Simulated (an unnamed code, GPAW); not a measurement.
# SiS2 (model structure): what the settings do to the optical spectrum, part 2 of 2

How far do the settings move the optical read-outs of SiS2 (model structure)? The structure is a model built here, which may or may not match a known phase. The cell is first relaxed with the unnamed code.

GPAW 26.7.0; DFT, revPBE, plane-wave PAW (GPAW data sets), scalar-relativistic, RPA, optical limit.

So far. Step 6 (Broadening, 0.3 eV): The static polarisability goes from 2.89 to 2.88 Å and the strongest peak goes from 5.95 to 5.98 eV. Step 7 (Local-field cutoff, 100 eV): The Im polarisability per area (base run) has its highest peak at 18.2 eV. 

## (8) Scissors of 0.5 eV

A scissors shift moves all empty bands up rigidly, as a cheap stand-in for the quasiparticle correction.

File df.py:

```python
from gpaw.response.df import DielectricFunction

df = DielectricFunction('full.gpw', frequencies={'type': 'nonlinear', 'domega0': 0.03, 'omega2': 8},
                        ecut=80,
                        eta=0.1,
                        nbands=42,
                        truncation='2D',
                        eshift=0.5,
                        txt='df.txt')
for direction in ['x']:
    df.get_polarizability(xc='RPA', direction=direction, filename=f'df_{direction}.csv')
```

The run is started by

```sh
$ OMP_NUM_THREADS=1 python df.py
```

Numbers of over 12 decimals in the logs are rounded to 6 here.

Log:

```text
Using integrator: PointIntegrator
NonLinearFrequencyDescriptor(from 0.000 to 39.119 eV, 432 points)
Nonperiodic BCs:  [False False  True]
Using integrator: PointIntegrator
NonLinearFrequencyDescriptor(from 0.000 to 39.119 eV, 432 points)
Nonperiodic BCs:  [False False  True]

Calculating chi0 body with:
    Ground state adapter containing:
    Number of spins: 1
    Number of kpoints: 576
    Number of irreducible kpoints: 61
    Number of completely occupied states: 8
    Number of partially occupied states: 8

    Linear response parametrization:
    q_c: [0.0, 0.0, 0.0]
[...]
Calculating chi0 optical extensions with:
    Ground state adapter containing:
    Number of spins: 1
    Number of kpoints: 576
    Number of irreducible kpoints: 61
    Number of completely occupied states: 8
    Number of partially occupied states: 8

    Linear response parametrization:
    Number of frequency points: 432
    Planewave cutoff: 80.0
    Number of bands: 42
    Number of planewaves: 321
    Broadening (eta): 0.1
Integrating chi0 head and wings.

Symmetries of q_c:
    Direct symmetries (Uq -> q): 12
    Indirect symmetries (TUq -> q): 0
In total 12 allowed symmetries.

61 groups of equivalent kpoints. 89.409722% reduction.

Integral kind: spectral function wings
```

Numbers from this step:

```
static polarisability along x : 2.669 Å
strongest absorbance peak     : 6.445 eV
peak absorbance               : 23.42 %
```

The runs together. Table of absorbance of the free sheet by photon energy; read off at these points:

```tsv
photon energy (eV)	base run (%)	scissors of 0.5 eV (%)
0.00	0	0
0.50	0.00318	0.00232
1.00	0.0140	0.00991
1.50	0.0386	0.0252
2.00	0.133	0.0560
2.50	0.759	0.170
3.00	1.19	0.912
3.50	1.61	1.39
4.00	3.87	1.83
4.50	9.09	4.34
5.00	15.0	9.99
5.50	13.8	16.2
6.00	21.1	14.9
6.50	18.2	22.5
7.00	15.7	19.3
7.50	14.7	16.6
7.73	16.3	14.1
8.00	15.6	15.6
8.50	15.2	16.5
9.00	12.4	16.0
9.50	10.1	13.1
10.00	7.44	10.7
10.50	5.71	7.83
11.00	4.77	6.01
11.50	5.05	5.01
12.00	4.41	5.30
12.50	4.91	4.63
13.00	4.52	5.14
13.50	3.61	4.71
14.00	4.06	3.80
14.50	3.62	4.26
15.00	4.16	3.79
15.50	4.34	4.33
16.00	3.62	4.52
16.50	2.99	3.77
17.00	2.42	3.12
17.50	2.38	2.51
18.00	2.12	2.49
18.50	1.99	2.20
```

The static polarisability goes from 2.89 to 2.67 Å and the strongest peak goes from 5.95 to 6.45 eV.

## (9) Fewer bands

How many empty bands does the window need?

Changes to df.py since step 8:

```diff
@@ -5,5 +5,4 @@
                         eta=0.1,
-                        nbands=42,
+                        nbands=19,
                         truncation='2D',
-                        eshift=0.5,
                         txt='df.txt')
```

The run is started by

```sh
$ OMP_NUM_THREADS=1 python df.py
```

Log:

```text
Using integrator: PointIntegrator
NonLinearFrequencyDescriptor(from 0.000 to 27.118 eV, 377 points)
Nonperiodic BCs:  [False False  True]
Using integrator: PointIntegrator
NonLinearFrequencyDescriptor(from 0.000 to 27.118 eV, 377 points)
Nonperiodic BCs:  [False False  True]

Calculating chi0 body with:
    Ground state adapter containing:
    Number of spins: 1
    Number of kpoints: 576
    Number of irreducible kpoints: 61
    Number of completely occupied states: 8
    Number of partially occupied states: 8

    Linear response parametrization:
    q_c: [0.0, 0.0, 0.0]
[...]
Calculating chi0 optical extensions with:
    Ground state adapter containing:
    Number of spins: 1
    Number of kpoints: 576
    Number of irreducible kpoints: 61
    Number of completely occupied states: 8
    Number of partially occupied states: 8

    Linear response parametrization:
    Number of frequency points: 377
    Planewave cutoff: 80.0
    Number of bands: 19
    Number of planewaves: 321
    Broadening (eta): 0.1
Integrating chi0 head and wings.

Symmetries of q_c:
    Direct symmetries (Uq -> q): 12
    Indirect symmetries (TUq -> q): 0
In total 12 allowed symmetries.

61 groups of equivalent kpoints. 89.409722% reduction.

Integral kind: spectral function wings
```

Numbers from this step:

- static polarisability along x: 2.846 Å

The runs together. Absorbance of the free sheet against photon energy; read off at these points:

```tsv
photon energy (eV)	base run (%)	fewer bands (%)
0.00	0	0
0.50	0.00318	0.00316
1.00	0.0140	0.0139
1.50	0.0386	0.0383
2.00	0.133	0.132
2.50	0.759	0.755
3.00	1.19	1.18
3.50	1.61	1.59
4.00	3.87	3.80
4.50	9.09	8.93
5.00	15.0	14.9
5.50	13.8	13.7
6.00	21.1	-
6.50	18.2	-
7.00	15.7	-
7.50	14.7	-
7.73	16.3	-
8.00	15.6	-
8.50	15.2	-
9.00	12.4	-
9.50	10.1	-
10.00	7.44	-
10.50	5.71	-
11.00	4.77	-
11.50	5.05	-
12.00	4.41	-
12.50	4.91	-
13.00	4.52	-
13.50	3.61	-
14.00	4.06	-
14.50	3.62	-
15.00	4.16	-
15.50	4.34	-
16.00	3.62	-
16.50	2.99	-
17.00	2.42	-
17.50	2.38	-
18.00	2.12	-
18.50	1.99	-
```

The static polarisability goes from 2.89 to 2.85 Å.

## (10) The ladder

Missteps, static runs and runs along another axis are left out of this table.

The runs compared:

```tsv
no.	run	static polarisability along x (Å)
1	dielectric function, RPA	2.885
2	broadening, 0.3 eV	2.878
3	scissors of 0.5 eV	2.669
4	fewer bands	2.846
```

## (11) Results

- static polarisability along x: 2.89 Å
- strongest absorbance peak: 5.95 eV
- peak absorbance: 22.2 %

**Reading.** The static polarisability moves most in “scissors of 0.5 eV” (-7 %) and “fewer bands” (-1 %). It changes by under 1 % in “broadening, 0.3 eV”. In the base run the highest peak of the absorbance is 22.2 % of normally incident light, at 5.95 eV (E ∥ x, up to 19 eV). Across the runs of step 10 the static polarisability along x runs from 2.67 Å (scissors of 0.5 eV) to 2.89 Å (dielectric function, RPA). Excitons and phonon-assisted transitions are missing; revPBE gaps are as a rule too small, which pulls the onset down and the polarisability up. The sum runs over mesh points, so small or evenly spaced maxima can still be ripples of the mesh. The curves end at 19 eV, about where the summed bands run out. GPAW gives the polarisability directly, with the Coulomb interaction cut off across the sheet.

[Machine, clock and banner lines and Python warnings are left out of the logs.]

[Logs are printed without paths, hosts, clocks, repeated set-up lines and the standing remarks that a program may print on its own settings, such as how far it seeks lower states.]

[Hosts, paths, dates, database ids (printed as entryN), source tags and the programs' standing remarks are cut or masked in the printed files.]
